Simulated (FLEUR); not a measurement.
Computed results, one entry a study.

```xyz
6
Lattice="3.877 0.000 0.000 0.000 3.877 0.000 0.000 0.000 7.322" Properties=species:S:1:pos:R:3 pbc="T T T" subject="Collinear magnetic orders of NaFeAs with FLEUR" method="LDA (VWN); all-electron FLAPW, Dirac cores, scalar-relativistic bands (and 1 further level or step)" program="FLEUR MaX-R8.1" settings_of_one_run="kmax 3.6 1/bohr, gmax 10.8 1/bohr, muffin tin radii Na: 2.8, Fe: 2.3, As: 2.3 bohr, lmax Na: [10, 8], Fe: [8, 6], As: [8, 6], hist occupations, smearing width 0.03 eV, mixer Anderson, mixing 0.05, max iterations 90, stop 2.00e-5 me/bohr³, collinear spin, 8×8×4 k-mesh, mesh matched on, starting moments 0 0 2.8 -2.8 0 0 μB" cost="4 runs, 24 min in all on 4 MPI ranks of Intel Xeon Platinum 8375C at 2.90GHz (Ice Lake), shared host (the runs of this entry)" notes="Only 3 starts were tried; other patterns of signs, canted and longer-period orders were not." lowest_state_found="antiferromagnetic (initial antiferro +-)" largest_site_spin_moment="2.11 μB" next_finished_state="ferromagnetic, 67.3 meV a seeded atom higher" energy_gained_by_spin_polarisation="182 meV a seeded atom" orbital_moment_on_the_atom_of_largest_spin_along_its_spin_spin_orbit_run="0.0732 μB"
Na    0.000    1.938    2.615
Na    1.938    0.000    4.707
Fe    0.000    0.000    0.000
Fe    1.938    1.938    0.000
As    1.938    0.000    1.565
As    0.000    1.938    5.757
```

[Logs and program files are shortened in this print: banners, set-up blocks, solver, clock and traceback lines can be left out without a mark of their own.]

[Logs are printed without paths, hosts, clocks, repeated set-up lines and the standing remarks that a program may print on its own settings, such as how far it seeks lower states.]

[Hosts, paths, dates, database ids (printed as entryN), source tags and the programs' standing remarks are cut or masked in the printed files.]

[Where a cell is said to come from a database of computed structures, the database is the Materials Project.]
